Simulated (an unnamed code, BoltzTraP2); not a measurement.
## O: deformation potentials from strained cells

Aim: how do the band edges of O move and split under small strains?

Program: the unnamed code. Level of theory: DFT PBEsol, scalar-relativistic, plane waves, PAW. Results are calculated unless marked as measured.

## Step 1: Starting point

It takes space group C2/m (No. 12, monoclinic). Conventional cell: a = 6.456 Å, b = 3.782 Å, c = 5.060 Å, α = 90.00°, β = 125.17°, γ = 90.00°. O has 1 O at 1.21 Å nearest.

## Step 2: Relaxing the structure

Gaps and masses hang on the geometry, which is therefore relaxed at this level first.

input.yaml

```yaml
crystal:
  lattice:
    - [3.2272475372, -1.8911116518, -0.0797382374]
    - [3.2272475372, 1.8911116518, -0.0797382374]
    - [-2.811692269, 0.0, 4.2066417988]
  atoms:
    - { symbol: O, position: [0.016318139, 0.016318139, 0.1303685839], spin: 0.61 }
    - { symbol: O, position: [0.983681861, 0.983681861, 0.8696314161], spin: 0.61 }
kpoints:
  mp_grid: { grid: [10, 10, 8] }
hamiltonian:
  xc: pbesol
scf:
  occupations: { method: gaussian, width: 0.02 }
output:
  forces: true
  stress: true
  eigenvalues: true
  populations: true
  write_density: true
  write_potential: true
  elf: true
  volumetric_format: npy
magnetization:
  spin_polarized: true
relax:
  adjacent_minimum: "off"
  f_tol: 0.005
  max_steps: 80
  cell: { stress_tol: 0.05 }
```

On the command line:

```sh
$ dft run input.yaml --threads 2 --pin off --max-ram 5120MiB --backend cpu --events-out ev --progress --plain --runs-dir out
```

Numbers of over 12 decimals in the logs are rounded to 6 here.

The log of the run:

```text
Engine: dft, x86_64-unknown-linux-gnu
Pseudopotentials: kind: paw
Pseudopotential: O, paw, valence charge 6, recommended cutoff 420 eV (normal), O.paw
Functional definition: PBEsol
  exchange = pbesol_x
  correlation = pbesol_c
Crystal: 2 atoms, lattice volume = 50.499 Å³
[...]
- [3.2272475372, 1.8911116518, -0.0797382374]
    - [-2.811692269, 0.0, 4.2066417988]
  atoms:
    - { symbol: O, position: [0.016318, 0.016318, 0.1303685839] }
    - { symbol: O, position: [0.983682, 0.983682, 0.869631] }
--- Löwdin populations: 2 sites ---
  site symbol       q [e]    m [muB]
     0      O      5.9462     0.9953
     1      O      5.9462     0.9953
  spilling = 0.008964 (of n_electrons = 12.000000)
[key lines of the parts left out:]
SCF converged after 3 iterations
Magnetization: 2.0000 μB (7.0000 up, 5.0000 down)
Free energy (F): -1116.581362 eV
Fermi energy:    -1.910766 eV
P = ⅓ Tr σ = 0.0121 GPa (0.121 kbar)
```

Run time: 13 s. Hardware: 2 threads of Intel Xeon Platinum 8375C at 2.90GHz (Ice Lake), shared host; peak memory 0.56 GiB.

Little changed from the start: no atom moved by 0.005 Å and no cell edge by 0.1 %.

This step gave:

| Item | Value |
| --- | --- |
| free energy | -1116.5814 eV |
| magnetization | 2.000 μB |
| absolute magnetization | 2.035 μB |
| site moments | 0.5513, 0.5513 μB |
| pressure | 0.01207 GPa |
| energy per atom | -558.2907 eV |
| volume per atom | 25.25 Å³ |
| gap by spin | 6.082, 6.675 eV |
| VBM k | -0.5, -0.5, 0 |
| CBM k | 0, -0.5, -0.5 |
| gap on the ground-state mesh | 1.826 eV |
| direct gap on the ground-state mesh | 1.955 eV |

## Step 3: Curvature at the band edges

Central differences along 13 directions give the curvature at each extremum. Two step lengths are used, which the caption names.

input.yaml, the sections that differ from step 2:

```yaml
scf:
  occupations: { method: gaussian, width: 0.01 }
  n_extra_bands: 8
output:
  eigenvalues: true
  populations: true
  eigenstates:
    kpoints:
      - [0.0, -0.5, -0.5]
      - [0.004109059, -0.495890941, -0.503579958]
      - [-0.002407838, -0.497592162, -0.5]
      - [-0.000101526, -0.500101526, -0.494643937]
      - [0.001202945, -0.495391858, -0.502531412]
      - [0.004608142, -0.498797055, -0.502531412]
      - [0.002833754, -0.497166246, -0.498744104]
      - [0.002977333, -0.497022667, -0.506318721]
      [... 204 more points cut here ...]
checkpoint:
  read: start.run
  write: ck
  compress: false
  write_wavefunctions: false
  write_every: 100000
# crystal, kpoints, hamiltonian, magnetization: as in step 2
# relax: removed
```

The log of the run:

```text
[...]
k-point 2 ↑: bands = [... 2 lower, -9.8961, -9.5705, -9.5639, -3.0444, -2.8991, 3.4308, 6.5207, 8.8996, ... 4 higher]
  k-point 226 ↓: bands = [... 2 lower, -8.7257, -8.1229, -7.8096, -0.8529, -0.6529, 5.7344, 7.1118, 9.4426, ... 4 higher]
--- Löwdin populations: 2 sites ---
  site symbol       q [e]    m [muB]
     0      O      5.9462     0.9953
     1      O      5.9462     0.9953
  spilling = 0.008964 (of n_electrons = 12.000000)
[key lines of the parts left out:]
SCF converged after 2 iterations
Magnetization: 2.0000 μB (7.0000 up, 5.0000 down)
Free energy (F): -1116.581419 eV
Fermi energy:    -1.910730 eV
```

It took 7.1 s on 2 threads; peak memory 0.54 GiB; 13 s of CPU time.

This step gave:

```yaml
gap_by_spin: 6.081, 6.675 eV
gap: 1.826 eV
least_direct_gap_at_the_extrema: 1.972 eV
```

Principal masses from central differences at 0.008 and 0.03 1/Å; none where several bands meet, where no mass tensor could be fitted or where the gap at the point is too small for a parabola. Band extrema:

| band | point | k1 | k2 | k3 | valleys in the zone | degeneracy | E - E_VBM (eV) | direct gap there (eV) | m1 (m_e) | m2 (m_e) | m3 (m_e) | DOS mass of one valley (m_e) | conductivity mass (m_e) | non-parabolicity (1/eV) |
| --- | --- | --- | --- | --- | --- | --- | --- | --- | --- | --- | --- | --- | --- | --- |
| conduction | L_2 | 0 | -0.5 | -0.5 | 2 | 1 | 1.826 | 1.972 | 3.06 | 4.14 | 18.3 | 6.14 | 4.81 | - |
| conduction | Γ | 0 | 0 | 0 | 1 | 1 | 1.951 | 2.056 | 5.6 | 7.97 | 14.1 | 8.57 | 8 | - |
| conduction | M_2 | -0.5 | -0.5 | -0.5 | 1 | 1 | 1.971 | 2.073 | 4.73 | 11.7 | 57.6 | 14.7 | 9.56 | - |
| valence | Y_2 | -0.5 | -0.5 | 0 | 1 | 1 | 0 | 2.167 | - | - | - | - | - | - |

At this level the gap is 1.83 eV. The cell carries a net spin moment of 2.00 μB and an absolute one of 2.04 μB.

## Step 4: Strained cell: uniform, +0.5 %

Uniform scaling of the cell gives the volume potentials and the stiffness against it.

The cell differs from the one that the last finished run ended in (a 3.741 → 3.760 Å, b 3.741 → 3.760 Å, c 5.060 → 5.085 Å).

input.yaml

```yaml
crystal:
  lattice:
    - [3.2433837749, -1.9005672101, -0.0801369286]
    - [3.2433837749, 1.9005672101, -0.0801369286]
    - [-2.8257507303, 0.0, 4.2276750078]
  atoms:
    - { symbol: O, position: [0.016318139, 0.016318139, 0.1303685839], spin: 0.61 }
    - { symbol: O, position: [0.983681861, 0.983681861, 0.8696314161], spin: 0.61 }
kpoints:
  mp_grid: { grid: [8, 8, 6] }
hamiltonian:
  xc: pbesol
scf:
  occupations: { method: gaussian, width: 0.01 }
  n_extra_bands: 6
output:
  forces: true
  stress: true
  eigenvalues: true
  populations: true
  eigenstates:
    kpoints:
      - [0.0, 0.5, 0.5]
      - [0.5, 0.0, 0.5]
      - [0.0, 0.0, 0.0]
      - [0.5, 0.5, 0.5]
      - [0.5, 0.5, 0.0]
  write_potential: true
  volumetric_format: npy
magnetization:
  spin_polarized: true
relax:
  adjacent_minimum: "off"
  f_tol: 0.002
  max_steps: 30
```

The log of the run:

```text
[...]
F+E_penalty+E_count = -1116.58134237 eV   max|allowed force component| = 6.348e-4 eV/Å
  atoms:
    - { symbol: O, position: [0.015922, 0.015922, 0.129530] }
    - { symbol: O, position: [0.984078, 0.984078, 0.870470] }
--- Löwdin populations: 2 sites ---
  site symbol       q [e]    m [muB]
     0      O      5.9462     0.9953
     1      O      5.9462     0.9953
  spilling = 0.008974 (of n_electrons = 12.000000)
[key lines of the parts left out:]
SCF converged after 2 iterations
Magnetization: 2.0000 μB (7.0000 up, 5.0000 down)
Free energy (F): -1116.581342 eV
Fermi energy:    -1.964251 eV
P = ⅓ Tr σ = 0.0083 GPa (0.083 kbar)
```

It took 19 s on 2 threads; peak memory 0.46 GiB.

The steps of the relaxation:

| step | energy less that of the first step (eV) | largest force component (eV/Å) |
| --- | --- | --- |
| 1 | 0.0000 | 0.3912 |
| 2 | -0.0012 | 0.1155 |
| 3 | -0.0013 | 0.0056 |
| 4 | -0.0013 | 0.0051 |
| 5 | -0.0013 | 0.0049 |
| 6 | -0.0013 | 0.0006 |
| 7 | -0.0013 | 0.0006 |

Forces are held to the 4 operations that the run works with; a distortion that breaks them can't arise in this run.

From the run's Fermi level; bands 1 to 12 are filled; both spin channels merged, filled and empty levels each in order. Levels at the listed points:

| k1 | k2 | k3 | band 10 (eV) | band 11 (eV) | band 12 (eV) | band 13 (eV) | band 14 (eV) | band 15 (eV) |
| --- | --- | --- | --- | --- | --- | --- | --- | --- |
| 0 | 0.5 | 0.5 | -5.897 | -1.238 | -1.063 | 0.9202 | 1.199 | 7.444 |
| 0.5 | 0 | 0.5 | -5.897 | -1.238 | -1.063 | 0.9202 | 1.199 | 7.444 |
| 0 | 0 | 0 | -5.774 | -1.185 | -1.022 | 1.036 | 1.262 | 5.137 |
| 0.5 | 0.5 | 0.5 | -5.906 | -1.139 | -1.019 | 1.06 | 1.254 | 7.114 |
| 0.5 | 0.5 | 0 | -5.945 | -1.002 | -0.9201 | 1.254 | 1.393 | 8.79 |

The pressure is 0.01 GPa.

## Step 5: Strained cell: uniform, -0.5 %

The opposite sign, so that central differences cancel the even orders.

The cell differs from the one that the last finished run ended in (a 3.760 → 3.723 Å, b 3.760 → 3.723 Å, c 5.085 → 5.034 Å).

input.yaml: that of step 4 with these lines changed.

```diff
@@ -2,5 +2,5 @@
   lattice:
-    - [3.2433837749, -1.9005672101, -0.0801369286]
-    - [3.2433837749, 1.9005672101, -0.0801369286]
-    - [-2.8257507303, 0.0, 4.2276750078]
+    - [3.2111112995, -1.8816560935, -0.0793395462]
+    - [3.2111112995, 1.8816560935, -0.0793395462]
+    - [-2.7976338077, 0.0, 4.1856085898]
   atoms:
```

The log of the run:

```text
[...]
Crystal: 2 atoms, lattice volume = 49.745 Å³
Basis set: ecut = 420 eV, 969 PW (Γ), exchange–correlation on 50×50×72 points (8 copies of the dense FFT grid, shifted against one another)
Bands: 12, of which v1, the nominal top of the filled ones, is band 6 counted from 1 (5 counted from 0)
Symmetry: 4 space group operations
[...]
F+E_penalty+E_count = -1116.58118494 eV   max|allowed force component| = 7.597e-4 eV/Å
  atoms:
    - { symbol: O, position: [0.016729, 0.016729, 0.131210] }
    - { symbol: O, position: [0.983271, 0.983271, 0.868790] }
--- Löwdin populations: 2 sites ---
  site symbol       q [e]    m [muB]
     0      O      5.9463     0.9953
     1      O      5.9463     0.9953
  spilling = 0.008958 (of n_electrons = 12.000000)
[key lines of the parts left out:]
SCF converged after 5 iterations
Magnetization: 2.0000 μB (7.0000 up, 5.0000 down)
Free energy (F): -1116.581185 eV
Fermi energy:    -1.855039 eV
P = ⅓ Tr σ = 0.0262 GPa (0.262 kbar)
```

Run time: 13 s. Hardware: 2 threads; peak memory 0.46 GiB; 25 s of CPU time.

Step by step:

| step | energy less that of the first step (eV) | largest force component (eV/Å) |
| --- | --- | --- |
| 1 | 0.0000 | 0.3991 |
| 2 | -0.0012 | 0.1109 |
| 3 | -0.0013 | 0.0005 |
| 4 | -0.0013 | 0.0004 |
| 5 | -0.0013 | 0.0008 |

Forces are held to the 4 operations that the run works with; a distortion that breaks them can't arise in this run.

From the run's Fermi level; bands 1 to 12 are filled; both spin channels merged, filled and empty levels each in order. Levels at the listed points:

| k1 | k2 | k3 | band 10 (eV) | band 11 (eV) | band 12 (eV) | band 13 (eV) | band 14 (eV) | band 15 (eV) |
| --- | --- | --- | --- | --- | --- | --- | --- | --- |
| 0 | 0.5 | 0.5 | -5.886 | -1.249 | -1.054 | 0.9052 | 1.211 | 7.5 |
| 0.5 | 0 | 0.5 | -5.886 | -1.249 | -1.054 | 0.9052 | 1.211 | 7.5 |
| 0 | 0 | 0 | -5.753 | -1.181 | -1.012 | 1.04 | 1.274 | 5.2 |
| 0.5 | 0.5 | 0.5 | -5.893 | -1.142 | -1.011 | 1.055 | 1.262 | 7.173 |
| 0.5 | 0.5 | 0 | -5.936 | -0.9987 | -0.9051 | 1.255 | 1.411 | 8.851 |

The pressure is 0.03 GPa.

## Step 6: Strained cell: along x, +0.5 %

A stretch along x gives the potentials and stresses for that axis.

The cell differs from the one that the last finished run ended in (a 3.723 → 3.755 Å, b 3.723 → 3.755 Å, c 5.034 → 5.068 Å, γ 60.7 → 60.5°).

input.yaml: that of step 5 with these lines changed.

```diff
@@ -2,5 +2,5 @@
   lattice:
-    - [3.2111112995, -1.8816560935, -0.0793395462]
-    - [3.2111112995, 1.8816560935, -0.0793395462]
-    - [-2.7976338077, 0.0, 4.1856085898]
+    - [3.2433837749, -1.8911116518, -0.0797382374]
+    - [3.2433837749, 1.8911116518, -0.0797382374]
+    - [-2.8257507303, 0.0, 4.2066417988]
   atoms:
```

The log of the run:

```text
[...]
Crystal: 2 atoms, lattice volume = 50.752 Å³
Basis set: ecut = 420 eV, 1011 PW (Γ), exchange–correlation on 54×54×72 points (8 copies of the dense FFT grid, shifted against one another)
Bands: 12, of which v1, the nominal top of the filled ones, is band 6 counted from 1 (5 counted from 0)
Symmetry: 4 space group operations
[...]
F+E_penalty+E_count = -1116.58142923 eV   max|allowed force component| = 3.668e-4 eV/Å
  atoms:
    - { symbol: O, position: [0.016275, 0.016275, 0.130224] }
    - { symbol: O, position: [0.983725, 0.983725, 0.869776] }
--- Löwdin populations: 2 sites ---
  site symbol       q [e]    m [muB]
     0      O      5.9462     0.9953
     1      O      5.9462     0.9953
  spilling = 0.008969 (of n_electrons = 12.000000)
[key lines of the parts left out:]
SCF converged after 5 iterations
Magnetization: 2.0000 μB (7.0000 up, 5.0000 down)
Free energy (F): -1116.581429 eV
Fermi energy:    -1.927632 eV
P = ⅓ Tr σ = 0.0161 GPa (0.161 kbar)
```

It took 14 s on 2 threads; peak memory 0.47 GiB.

Hardly anything moved in the relaxation; the energy changed by under 0.2 meV an atom.

From the run's Fermi level; bands 1 to 12 are filled; both spin channels merged, filled and empty levels each in order. Levels at the listed points:

| k1 | k2 | k3 | band 10 (eV) | band 11 (eV) | band 12 (eV) | band 13 (eV) | band 14 (eV) | band 15 (eV) |
| --- | --- | --- | --- | --- | --- | --- | --- | --- |
| 0 | 0.5 | 0.5 | -5.897 | -1.243 | -1.06 | 0.914 | 1.203 | 7.466 |
| 0.5 | 0 | 0.5 | -5.897 | -1.243 | -1.06 | 0.914 | 1.203 | 7.466 |
| 0 | 0 | 0 | -5.77 | -1.187 | -1.018 | 1.034 | 1.266 | 5.157 |
| 0.5 | 0.5 | 0.5 | -5.899 | -1.14 | -1.016 | 1.059 | 1.258 | 7.114 |
| 0.5 | 0.5 | 0 | -5.94 | -0.9987 | -0.914 | 1.257 | 1.401 | 8.804 |

## Step 7: Strained cell: along x, -0.5 %

The same strain reversed: the difference of the two runs gives the linear term.

The cell differs from the one that the last finished run ended in (a 3.755 → 3.727 Å, b 3.755 → 3.727 Å, c 5.068 → 5.052 Å, α 119.9 → 119.7°, β 119.9 → 119.7°, γ 60.5 → 61.0°).

input.yaml: that of step 6 with these lines changed.

```diff
@@ -2,5 +2,5 @@
   lattice:
-    - [3.2433837749, -1.8911116518, -0.0797382374]
-    - [3.2433837749, 1.8911116518, -0.0797382374]
-    - [-2.8257507303, 0.0, 4.2066417988]
+    - [3.2111112995, -1.8911116518, -0.0797382374]
+    - [3.2111112995, 1.8911116518, -0.0797382374]
+    - [-2.7976338077, 0.0, 4.2066417988]
   atoms:
```

The log of the run:

```text
[...]
Crystal: 2 atoms, lattice volume = 50.247 Å³
Basis set: ecut = 420 eV, 979 PW (Γ), exchange–correlation on 50×50×72 points (8 copies of the dense FFT grid, shifted against one another)
Bands: 12, of which v1, the nominal top of the filled ones, is band 6 counted from 1 (5 counted from 0)
Symmetry: 4 space group operations
[...]
F+E_penalty+E_count = -1116.58132704 eV   max|allowed force component| = 3.351e-5 eV/Å
  atoms:
    - { symbol: O, position: [0.016552, 0.016552, 0.130611] }
    - { symbol: O, position: [0.983448, 0.983448, 0.869389] }
--- Löwdin populations: 2 sites ---
  site symbol       q [e]    m [muB]
     0      O      5.9462     0.9953
     1      O      5.9462     0.9953
  spilling = 0.008963 (of n_electrons = 12.000000)
[key lines of the parts left out:]
SCF converged after 4 iterations
Magnetization: 2.0000 μB (7.0000 up, 5.0000 down)
Free energy (F): -1116.581327 eV
Fermi energy:    -1.893133 eV
P = ⅓ Tr σ = 0.0219 GPa (0.219 kbar)
```

Wall time 14 s (2 threads); peak memory 0.46 GiB.

No atom moved by 0.005 Å in the relaxation.

From the run's Fermi level; bands 1 to 12 are filled; both spin channels merged, filled and empty levels each in order. Levels at the listed points:

| k1 | k2 | k3 | band 10 (eV) | band 11 (eV) | band 12 (eV) | band 13 (eV) | band 14 (eV) | band 15 (eV) |
| --- | --- | --- | --- | --- | --- | --- | --- | --- |
| 0 | 0.5 | 0.5 | -5.886 | -1.244 | -1.056 | 0.9114 | 1.209 | 7.479 |
| 0.5 | 0 | 0.5 | -5.886 | -1.244 | -1.056 | 0.9114 | 1.209 | 7.479 |
| 0 | 0 | 0 | -5.757 | -1.178 | -1.015 | 1.045 | 1.27 | 5.18 |
| 0.5 | 0.5 | 0.5 | -5.901 | -1.141 | -1.015 | 1.057 | 1.258 | 7.175 |
| 0.5 | 0.5 | 0 | -5.942 | -1.003 | -0.9113 | 1.25 | 1.404 | 8.835 |

## Step 8: Strained cell: along y, +0.5 %

A stretch along y gives the potentials and stresses for that axis.

input.yaml: that of step 7 with these lines changed.

```diff
@@ -2,5 +2,5 @@
   lattice:
-    - [3.2111112995, -1.8911116518, -0.0797382374]
-    - [3.2111112995, 1.8911116518, -0.0797382374]
-    - [-2.7976338077, 0.0, 4.2066417988]
+    - [3.2272475372, -1.9005672101, -0.0797382374]
+    - [3.2272475372, 1.9005672101, -0.0797382374]
+    - [-2.811692269, 0.0, 4.2066417988]
   atoms:
```

The log of the run:

```text
[...]
Crystal: 2 atoms, lattice volume = 50.752 Å³
Basis set: ecut = 420 eV, 995 PW (Γ), exchange–correlation on 54×54×72 points (8 copies of the dense FFT grid, shifted against one another)
Bands: 12, of which v1, the nominal top of the filled ones, is band 6 counted from 1 (5 counted from 0)
Symmetry: 4 space group operations
[...]
F+E_penalty+E_count = -1116.58139670 eV   max|allowed force component| = 1.133e-3 eV/Å
  atoms:
    - { symbol: O, position: [0.016414, 0.016414, 0.130420] }
    - { symbol: O, position: [0.983586, 0.983586, 0.869580] }
--- Löwdin populations: 2 sites ---
  site symbol       q [e]    m [muB]
     0      O      5.9462     0.9953
     1      O      5.9462     0.9953
  spilling = 0.008969 (of n_electrons = 12.000000)
[key lines of the parts left out:]
SCF converged after 4 iterations
Magnetization: 2.0000 μB (7.0000 up, 5.0000 down)
Free energy (F): -1116.581397 eV
Fermi energy:    -1.928909 eV
P = ⅓ Tr σ = 0.0131 GPa (0.131 kbar)
```

Run time: 6.7 s. Hardware: 2 threads; peak memory 0.47 GiB.

From the run's Fermi level; bands 1 to 12 are filled; both spin channels merged, filled and empty levels each in order. Levels at the listed points:

| k1 | k2 | k3 | band 10 (eV) | band 11 (eV) | band 12 (eV) | band 13 (eV) | band 14 (eV) | band 15 (eV) |
| --- | --- | --- | --- | --- | --- | --- | --- | --- |
| 0 | 0.5 | 0.5 | -5.892 | -1.241 | -1.058 | 0.9162 | 1.205 | 7.454 |
| 0.5 | 0 | 0.5 | -5.892 | -1.241 | -1.058 | 0.9162 | 1.205 | 7.454 |
| 0 | 0 | 0 | -5.766 | -1.18 | -1.02 | 1.042 | 1.263 | 5.157 |
| 0.5 | 0.5 | 0.5 | -5.905 | -1.14 | -1.02 | 1.058 | 1.252 | 7.144 |
| 0.5 | 0.5 | 0 | -5.946 | -1.002 | -0.9162 | 1.252 | 1.398 | 8.82 |

(Continued in part 2 of 2.)

[Launcher and loader lines and one remark on files are left out of these logs.]

[Logs are printed without paths, hosts, clocks, repeated set-up lines and the standing remarks that a program may print on its own settings, such as how far it seeks lower states.]

[Hosts, paths, dates, database ids (printed as entryN), source tags and the programs' standing remarks are cut or masked in the printed files.]
